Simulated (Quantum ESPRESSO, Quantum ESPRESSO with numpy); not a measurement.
Entries from a set of simulations; values are calculated unless marked as measured.

**Carriers in HfO2**

Symmetry: Fm-3m, No. 225, cubic system. Conventional cell: a = 5.115 Å, b = 5.115 Å, c = 5.115 Å, α = 90.00°, β = 90.00°, γ = 90.00°. Hf has 8 O at 2.21 Å nearest. Nearest to O lie 4 Hf at 2.21 Å. Farther neighbours and most contacts between anions are not listed.

```yaml
method: DFT LDA, scalar-relativistic, plane waves, PseudoDojo norm-conserving pseudopotentials
program: Quantum ESPRESSO 7.5 and Quantum ESPRESSO with numpy post-processing
settings_of_one_run: cutoff 84 Ry, 8×8×8 k-mesh, fixed occupations, 21 bands
cost: 6 runs, 73 s in all on 4 MPI ranks of Intel Xeon 6975P-C (Granite Rapids), shared host (the runs of this entry)
notes: Semilocal functionals usually give gaps that are too small, and light masses that are too light along with them. Spin–orbit coupling is left out, which can shift and split bands of the heavier elements.
gap: 3.560 eV, direct
valence_band_maximum: X
conduction_band_minimum: X
electron_masses_m: 0.713, 0.713, 1.18
electron_valleys: 3
hole_masses_m: 0.286, 3.13, 3.13
hole_valleys: 3
seebeck_coefficient_at_300_k_n_type_1e19_cm_minus3_x_y_z: -374, -374, -374 µV/K
seebeck_coefficient_at_300_k_p_type_1e19_cm_minus3_x_y_z: 442, 442, 442 µV/K
```

HfO2 has a direct gap of 3.56 eV at this level, from X to X, with conductivity masses of 0.82 mₑ (from the curvature) for electrons and 0.72 mₑ for holes. The conduction valley is anisotropic: its heaviest mass is 1.7 times its lightest.

[Launcher and loader lines and one remark on files are left out of these logs.]

[Logs are printed without paths, hosts, clocks, repeated set-up lines and the standing remarks that a program may print on its own settings, such as how far it seeks lower states.]

[Hosts, paths, dates, database ids (printed as entryN), source tags and the programs' standing remarks are cut or masked in the printed files.]
